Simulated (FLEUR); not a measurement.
**Magnetic state of CeClO from several starts**

A self-consistent run ends on one state, which hangs on the start. Several orders of CeClO are started in FLEUR and their energies compared.

Main program and level: FLEUR MaX-R8.1; PBE with U = 6 eV on Ce f; all-electron FLAPW, Dirac cores, scalar-relativistic bands.

### Step 1. Starting point

The structure is tetragonal, space group P4/nmm (No. 129). The conventional cell has a = 4.087 Å, b = 4.087 Å, c = 6.854 Å, α = 90.00°, β = 90.00°, γ = 90.00°. Nearest to Ce lie 4 O at 2.37 Å and 6 Cl at 3.12 to 3.73 Å and 4 Ce at 3.75 Å. Nearest to Cl lie 6 Ce at 3.12 to 3.73 Å. Nearest to O lie 4 Ce at 2.37 Å. Farther neighbours and most contacts between anions are not listed.

As a file:

```xyz
6
Lattice="4.0866 0.0000 0.0000 0.0000 4.0866 0.0000 0.0000 0.0000 6.8538" Properties=species:S:1:pos:R:3 pbc="T T T"
Ce    2.0433    0.0000    1.1982
Ce    0.0000    2.0433    5.6556
Cl    2.0433    0.0000    4.3172
Cl    0.0000    2.0433    2.5366
O     2.0433    2.0433    0.0000
O     0.0000    0.0000    0.0000
```

### Step 2. Start 1: ferro ++

The parallel start is the test of whether parallel moments hold. The U counters the self-interaction that shrinks the moments of a localised shell.

The file n_mmp_mat seeds the f occupations with whole cubic orbitals by Hund's first rule, so that the U acts from the first pass. inpgen writes inp.xml from crystal.txt; cutoffs, mixing, functional, smearing and local orbitals are then set in the file. The k list default-1 (kpts.xml, not shown) is a Γ-centred 6×6×6 mesh; where the ranks do not divide the number of points, some are split in two of half the weight.

inp.xml reads:

```
<?xml version="1.0" encoding="UTF-8" standalone="no"?>
<fleurInput fleurInputVersion="0.39">
   <comment>
      CeClO
   </comment>
   <calculationSetup>
      <cutoffs Kmax="3.8" Gmax="11.4" GmaxXC="11.4" numbands="0"/>
      <scfLoop itmax="130" minDistance="0.0001" maxIterBroyd="15" imix="Anderson" alpha="0.05" precondParam="0.0" spinf="2.0" sdNocoIR="T"/>
      <coreElectrons ctail="T" frcor="F" kcrel="0" coretail_lmax="0"/>
      <xcFunctional name="pbe" relativisticCorrections="F"/>
      <magnetism jspins="2"/>
      <soc l_soc="F" theta="0.0" phi="0.0" spav="F"/>
      <expertModes spex="0" secvar="F"/>
      <geometryOptimization l_f="F" forcealpha="1.0" forcemix="BFGS" epsdisp="0.00001" epsforce="0.00001"/>
      <ldaU l_linMix="F" mixParam="0.05" spinf="1.0"/>
   </calculationSetup>
   <cell>
      <bzIntegration valenceElectrons="50.0" mode="hist" fermiSmearingEnergy="0.00110248">
         <kPointListSelection listName="default-1"/>
         <xi:include xmlns:xi="http://www.w3.org/2001/XInclude" href="kpts.xml"> </xi:include>
      </bzIntegration>
      <xi:include xmlns:xi="http://www.w3.org/2001/XInclude" href="sym.xml"> </xi:include>
      <bulkLattice scale="1.0">
         <bravaisMatrix>
            <row-1>    7.7225547807903592     0.0000000000000000     0.0000000000000000</row-1>
            <row-2>    0.0000000000000000     7.7225547807903592     0.0000000000000000</row-2>
            <row-3>    0.0000000000000000     0.0000000000000000    12.9518049127834782</row-3>
         </bravaisMatrix>
      </bulkLattice>
   </cell>
   <atomSpecies>
      <species name="Cerium (Ce1.000" element="Ce" atomicNumber="58">
         <mtSphere radius="2.79" gridPoints="923" logIncrement="0.014"/>
         <atomicCutoffs lmax="10" lnonsphr="8"/>
         <electronConfig flipSpins="F">
            <coreConfig>(1s1/2) (2s1/2) (2p1/2) (2p3/2) (3s1/2) (3p1/2) (3p3/2) (4s1/2) (3d3/2) (3d5/2) (4p1/2) (4p3/2) (4d3/2) (4d5/2)</coreConfig>
            <valenceConfig>(5s1/2) (5p1/2) (5p3/2) (6s1/2) (5d3/2) (5d5/2) (4f5/2) (4f7/2)</valenceConfig>
            <stateOccupation state="(5d3/2)" spinUp="0.2" spinDown="0.2"/>
            <stateOccupation state="(5d5/2)" spinUp="0.3" spinDown="0.3"/>
            <stateOccupation state="(4f5/2)" spinUp="0.4285714285714" spinDown="0.0"/>
            <stateOccupation state="(4f7/2)" spinUp="0.5714285714286" spinDown="0.0"/>
         </electronConfig>
         <energyParameters s="6" p="6" d="5" f="4"/>
         <ldaU l="3" U="6.0" J="0.0" l_amf="F"/>
         <lo type="SCLO" l="0" n="5" eDeriv="0"/>
         <lo type="SCLO" l="1" n="5" eDeriv="0"/>
      </species>
      <species name="Chlorine (Cl)" element="Cl" atomicNumber="17">
         <mtSphere radius="2.8" gridPoints="925" logIncrement="0.013"/>
         <atomicCutoffs lmax="10" lnonsphr="8"/>
         <electronConfig flipSpins="F">
            <coreConfig>(1s1/2) (2s1/2) (2p1/2) (2p3/2)</coreConfig>
            <valenceConfig>(3s1/2) (3p1/2) (3p3/2)</valenceConfig>
            <stateOccupation state="(3p1/2)" spinUp="0.833333" spinDown="0.833333"/>
            <stateOccupation state="(3p3/2)" spinUp="1.666667" spinDown="1.666667"/>
         </electronConfig>
         <energyParameters s="3" p="3" d="3" f="4"/>
      </species>
      <species name="Oxygen (O)" element="O" atomicNumber="8">
         <mtSphere radius="1.58" gridPoints="523" logIncrement="0.02"/>
         <atomicCutoffs lmax="6" lnonsphr="4"/>
         <electronConfig flipSpins="F">
            <coreConfig>(1s1/2)</coreConfig>
            <valenceConfig>(2s1/2) (2p1/2) (2p3/2)</valenceConfig>
            <stateOccupation state="(2p1/2)" spinUp="0.666667" spinDown="0.666667"/>
            <stateOccupation state="(2p3/2)" spinUp="1.333333" spinDown="1.333333"/>
         </electronConfig>
         <energyParameters s="2" p="2" d="3" f="4"/>
      </species>
   </atomSpecies>
   <atomGroups>
      <atomGroup species="Cerium (Ce1.000">
         <relPos label="                   1">1.000/4.000 -1.000/4.000 .1748200000</relPos>
         <relPos label="                   2">-1.000/4.000 1.000/4.000 -.1748200000</relPos>
         <force calculate="T" relaxXYZ="TTT"/>
      </atomGroup>
      <atomGroup species="Chlorine (Cl)">
         <relPos label="                   3">1.000/4.000 -1.000/4.000 -.3701000000</relPos>
         <relPos label="                   4">-1.000/4.000 1.000/4.000 .3701000000</relPos>
         <force calculate="T" relaxXYZ="TTT"/>
      </atomGroup>
      <atomGroup species="Oxygen (O)">
         <relPos label="                   5">1.000/4.000 1.000/4.000 .0000000000</relPos>
         <relPos label="                   6">-1.000/4.000 -1.000/4.000 .0000000000</relPos>
         <force calculate="T" relaxXYZ="TTT"/>
      </atomGroup>
   </atomGroups>
   <output dos="F" band="F" slice="F">
      <bandDOS minEnergy="-.5*Htr" maxEnergy="0.5*Htr" sigma="0.015" storeEVData="T"/>
      <plotting iplot="0" polar="F">
         <plot TwoD="T" vec1="  1.0  0.0  0.0" vec2="  0.0  1.0  0.0" vec3="  0.0  0.0  1.0" zero="  0.0  0.0  0.0" file="plot"/>
      </plotting>
      <moessbauerParams electricFieldGradient="F" isomerShift="F" coreHyperfine="F" valenceHyperfine="F"/>
   </output>
</fleurInput>
```

crystal.txt reads:

```
CeClO
&input film=F cartesian=F /
4.08660000000  0.00000000000  0.00000000000
0.00000000000  4.08660000000  0.00000000000
0.00000000000  0.00000000000  6.85380000000
1.8897261246
1.0 1.0 1.0

6
58 0.50000000000  0.00000000000  0.17482000000 : 1.000
58 0.00000000000  0.50000000000  0.82518000000 : 1.000
17 0.50000000000  0.00000000000  0.62990000000
17 0.00000000000  0.50000000000  0.37010000000
8 0.50000000000  0.50000000000  0.00000000000
8 0.00000000000  0.00000000000  0.00000000000

&kpt div1=6 div2=6 div3=6 gamma=T /
```

On the command line:

```bash
$ OMP_NUM_THREADS=1 inpgen -f crystal.txt > inpgen.log  # inp.xml is then edited as shown
$ OMP_NUM_THREADS=1 mpirun -n 2 fleur_MPI > fleur.log
```

The program printed:

```text
Welcome to FLEUR        (www.flapw.de)
      MaX-Release 8.1          (www.max-centre.eu)

 ========== k-point set info ==========
 Selected k-point list: default-1
 k-point list type: mesh
 6 x 6 x 6
 Number of k points: 40

 ------------Calculation Setup---------------------------
 Number of MPI-tasks      :            2
 Number of PE/node        :            2
 Number of OMP-threads    :            1
 k-points in parallel     :            2
 pe's per k-point         :            1
 No of k-point loops      :           20
 Eigenvalue solver        :       lapack
 Number of basis functions:          772
 Approximate size of matrices (H+S) per k-point:         0.009 GB
 --------------------------------------------------------
 Iteration:     1   Distance:      24.48494046 me/bohr^3
 Iteration:     2   Distance:      21.82586702 me/bohr^3
 Iteration:     3   Distance:      13.96274122 me/bohr^3
 Iteration:     4   Distance:      12.73603641 me/bohr^3
 Iteration:     5   Distance:       2.50382359 me/bohr^3
 Iteration:     6   Distance:       1.10371275 me/bohr^3
 Iteration:     7   Distance:       0.38547835 me/bohr^3
 Iteration:     8   Distance:       0.17979251 me/bohr^3
 Iteration:     9   Distance:       0.11174391 me/bohr^3
 Iteration:    10   Distance:       0.04147671 me/bohr^3
 Iteration:    11   Distance:       0.02268011 me/bohr^3
 Iteration:    12   Distance:       0.00940490 me/bohr^3
 Iteration:    13   Distance:       0.00233271 me/bohr^3
 Iteration:    14   Distance:       0.00142705 me/bohr^3
 Iteration:    15   Distance:       0.00093411 me/bohr^3
 Iteration:    16   Distance:       0.00076060 me/bohr^3
 Iteration:    17   Distance:       0.00025948 me/bohr^3
 Iteration:    18   Distance:       0.00011391 me/bohr^3
 Iteration:    19   Distance:       0.00003279 me/bohr^3

 ********************************************************************
 Run finished successfully
 Stop message:
   all done
 ********************************************************************

--- out.xml (last complete iteration) ---
<iteration numberForCurrentRun="   19" overallNumber="   19">
         [... left out ...]
         <bandgap value="3.9422985498" units="eV"/>
         <sumValenceSingleParticleEnergies value="-4.8431024765" units="Htr"/>
         <FermiEnergy value="0.2531962723" units="Htr"/>
         <valenceDensity>
            <mtCharges spin="1">
               <mtCharge atomType="1" total="5.3466033" s="1.0307157" p="2.8852644" d="0.3412567" f="1.0692291"/>
               <mtCharge atomType="2" total="3.4794558" s="0.9592970" p="2.4914561" d="0.0216424" f="0.0050064"/>
               <mtCharge atomType="3" total="2.5575234" s="0.7853120" p="1.7680859" d="0.0034922" f="0.0005384"/>
            </mtCharges>
            <mtCharges spin="2">
               <mtCharge atomType="1" total="4.3493378" s="1.0295101" p="2.8804489" d="0.3308473" f="0.0883096"/>
               <mtCharge atomType="2" total="3.4803399" s="0.9590262" p="2.4942193" d="0.0204729" f="0.0047421"/>
               <mtCharge atomType="3" total="2.5680447" s="0.7861064" p="1.7780638" d="0.0032945" f="0.0004964"/>
            </mtCharges>
            <spinDependentCharge spin="1" total="26.0000000" interstitial="3.2328348" mtSpheres="22.7671652"/>
            <spinDependentCharge spin="2" total="24.0000000" interstitial="3.2045550" mtSpheres="20.7954450"/>
            <totalCharge value="50.0000000000"/>
         </valenceDensity>
         [... left out ...]
         <allElectronCharges>
            <spinDependentCharge spin="1" total="84.0000000" interstitial="3.2329719" mtSpheres="80.7670281"/>
            <spinDependentCharge spin="2" total="82.0000000" interstitial="3.2046956" mtSpheres="78.7953044"/>
            <totalCharge value="165.9999999669"/>
         </allElectronCharges>
         <magneticMomentsInMTSpheres units="muBohr">
            <globalMagMoment atomType="1" vec="0.00000   0.00000   0.99727"/>
            <localMagMoment atomType="1" vec="0.00000   0.00000   0.99727"/>
            <globalMagMoment atomType="2" vec="0.00000   0.00000  -0.00088"/>
            <localMagMoment atomType="2" vec="0.00000   0.00000  -0.00088"/>
            <globalMagMoment atomType="3" vec="0.00000   0.00000  -0.01052"/>
            <localMagMoment atomType="3" vec="0.00000   0.00000  -0.01052"/>
         </magneticMomentsInMTSpheres>
         <moessbauerParams unitsHFF="kG" unitsIS="e/bohr^3" unitsEFG="Htr/bohr^2">
         </moessbauerParams>
         <totalEnergy value="   -18804.6931856367" units="Htr">
            <sumOfEigenvalues value="   -11527.8848325060">
               <coreElectrons value="-11523.0417300295"/>
               <valenceElectrons value="-4.8431024765"/>
            </sumOfEigenvalues>
            <densityCoulombPotentialIntegral value="-30984.7546050731"/>
            <densityEffectivePotentialIntegral value="-31629.3764588468"/>
            <chargeDenXCDenIntegral value="-494.3569781807"/>
            <FockExchangeEnergyValence value="0.0000000000"/>
            <FockExchangeEnergyCore value="0.0000000000"/>
            <atomTypeDependentContributions atomType="1">
               <electronNucleiInteractionDifferentMTs value="21564.4068668835"/>
               <MadelungTerm value="-62.2959867969"/>
            </atomTypeDependentContributions>
            <atomTypeDependentContributions atomType="2">
               <electronNucleiInteractionDifferentMTs value="1102.8885637868"/>
               <MadelungTerm value="-7.0693262756"/>
            </atomTypeDependentContributions>
            <atomTypeDependentContributions atomType="3">
               <electronNucleiInteractionDifferentMTs value="176.1633957816"/>
               <MadelungTerm value="-6.8415087410"/>
            </atomTypeDependentContributions>
            <dftUCorrection value="-0.2151170050"/>
            <tkbTimesEntropy value="0.0000000000"/>
            <freeEnergy value="-18804.6931856367"/>
            <extrapolationTo0K value="-18804.6931856367"/>
         </totalEnergy>
         <ldaUDensityMatrix>
            <densityMatrixFor spin="1" atomType="1" uIndex="1" l="3" U="6.00000000" J="0.00000000">
               (+0.01448,+0.00000) (+0.00000,+0.00000) (+0.00000,+0.00000) (+0.00000,+0.00000) (+0.00149,+0.00000) (+0.00000,+0.00000) (+0.00000,+0.00000)
               (+0.00000,+0.00000) (+0.50605,+0.00000) (+0.00000,+0.00000) (+0.00000,+0.00000) (+0.00000,+0.00000) (-0.48028,+0.00000) (+0.00000,+0.00000)
               (+0.00000,+0.00000) (+0.00000,+0.00000) (+0.00699,+0.00000) (+0.00000,+0.00000) (+0.00000,+0.00000) (+0.00000,+0.00000) (+0.00149,+0.00000)
               (+0.00000,+0.00000) (+0.00000,+0.00000) (+0.00000,+0.00000) (+0.01419,+0.00000) (+0.00000,+0.00000) (+0.00000,+0.00000) (+0.00000,+0.00000)
               (+0.00149,+0.00000) (+0.00000,+0.00000) (+0.00000,+0.00000) (+0.00000,+0.00000) (+0.00699,+0.00000) (+0.00000,+0.00000) (+0.00000,+0.00000)
               (+0.00000,+0.00000) (-0.48028,+0.00000) (+0.00000,+0.00000) (+0.00000,+0.00000) (+0.00000,+0.00000) (+0.50605,+0.00000) (+0.00000,+0.00000)
               (+0.00000,+0.00000) (+0.00000,+0.00000) (+0.00149,+0.00000) (+0.00000,+0.00000) (+0.00000,+0.00000) (+0.00000,+0.00000) (+0.01448,+0.00000)
            </densityMatrixFor>
            <densityMatrixFor spin="2" atomType="1" uIndex="1" l="3" U="6.00000000" J="0.00000000">
               (+0.01340,+0.00000) (+0.00000,+0.00000) (+0.00000,+0.00000) (+0.00000,+0.00000) (+0.00110,+0.00000) (+0.00000,+0.00000) (+0.00000,+0.00000)
               (+0.00000,+0.00000) (+0.01712,+0.00000) (+0.00000,+0.00000) (+0.00000,+0.00000) (+0.00000,+0.00000) (+0.00806,+0.00000) (+0.00000,+0.00000)
               (+0.00000,+0.00000) (+0.00000,+0.00000) (+0.00673,+0.00000) (+0.00000,+0.00000) (+0.00000,+0.00000) (+0.00000,+0.00000) (+0.00110,+0.00000)
               (+0.00000,+0.00000) (+0.00000,+0.00000) (+0.00000,+0.00000) (+0.01379,+0.00000) (+0.00000,+0.00000) (+0.00000,+0.00000) (+0.00000,+0.00000)
               (+0.00110,+0.00000) (+0.00000,+0.00000) (+0.00000,+0.00000) (+0.00000,+0.00000) (+0.00673,+0.00000) (+0.00000,+0.00000) (+0.00000,+0.00000)
               (+0.00000,+0.00000) (+0.00806,+0.00000) (+0.00000,+0.00000) (+0.00000,+0.00000) (+0.00000,+0.00000) (+0.01712,+0.00000) (+0.00000,+0.00000)
               (+0.00000,+0.00000) (+0.00000,+0.00000) (+0.00110,+0.00000) (+0.00000,+0.00000) (+0.00000,+0.00000) (+0.00000,+0.00000) (+0.01340,+0.00000)
            </densityMatrixFor>
         </ldaUDensityMatrix>
         <ldaUDensityMatrixConvergence>
            <distance spin="1" distance="0.000000"/>
            <distance spin="2" distance="0.000000"/>
         </ldaUDensityMatrixConvergence>
         <densityConvergence units="me/bohr^3">
            <chargeDensity spin="1" distance="0.0000236718"/>
            <chargeDensity spin="2" distance="0.0000193898"/>
            <overallChargeDensity distance="0.0000282346"/>
            <spinDensity distance="0.0000327940"/>
         </densityConvergence>
      </iteration>
```

Wall time 3.1 min (2 MPI ranks of Arm Neoverse V1, shared host); peak memory 0.23 GiB.

Spin moment in the muffin-tin sphere by atom:

```csv
atom,spin moment in the muffin-tin sphere (μB)
Ce1,0.997
Ce2,0.997
Cl3,-0.001
Cl4,-0.001
O5,-0.011
O6,-0.011
```

Read from the output:

| Item | Value |
| --- | --- |
| free energy | -511701.7695 eV |
| program's band gap on this mesh (in a metal only a level spacing) | 3.942 eV |
| magnetization | 2 μB |
| final state | ferromagnetic |

After 19 cycles the largest moment stands at 0.997 μB.

(Continued in part 2 of 3.)

[Logs and program files are shortened in this print: banners, set-up blocks, solver, clock and traceback lines can be left out without a mark of their own.]

[Logs are printed without paths, hosts, clocks, repeated set-up lines and the standing remarks that a program may print on its own settings, such as how far it seeks lower states.]

[Hosts, paths, dates, database ids (printed as entryN), source tags and the programs' standing remarks are cut or masked in the printed files.]

[Where a cell is said to come from a database of computed structures, the database is the Materials Project.]
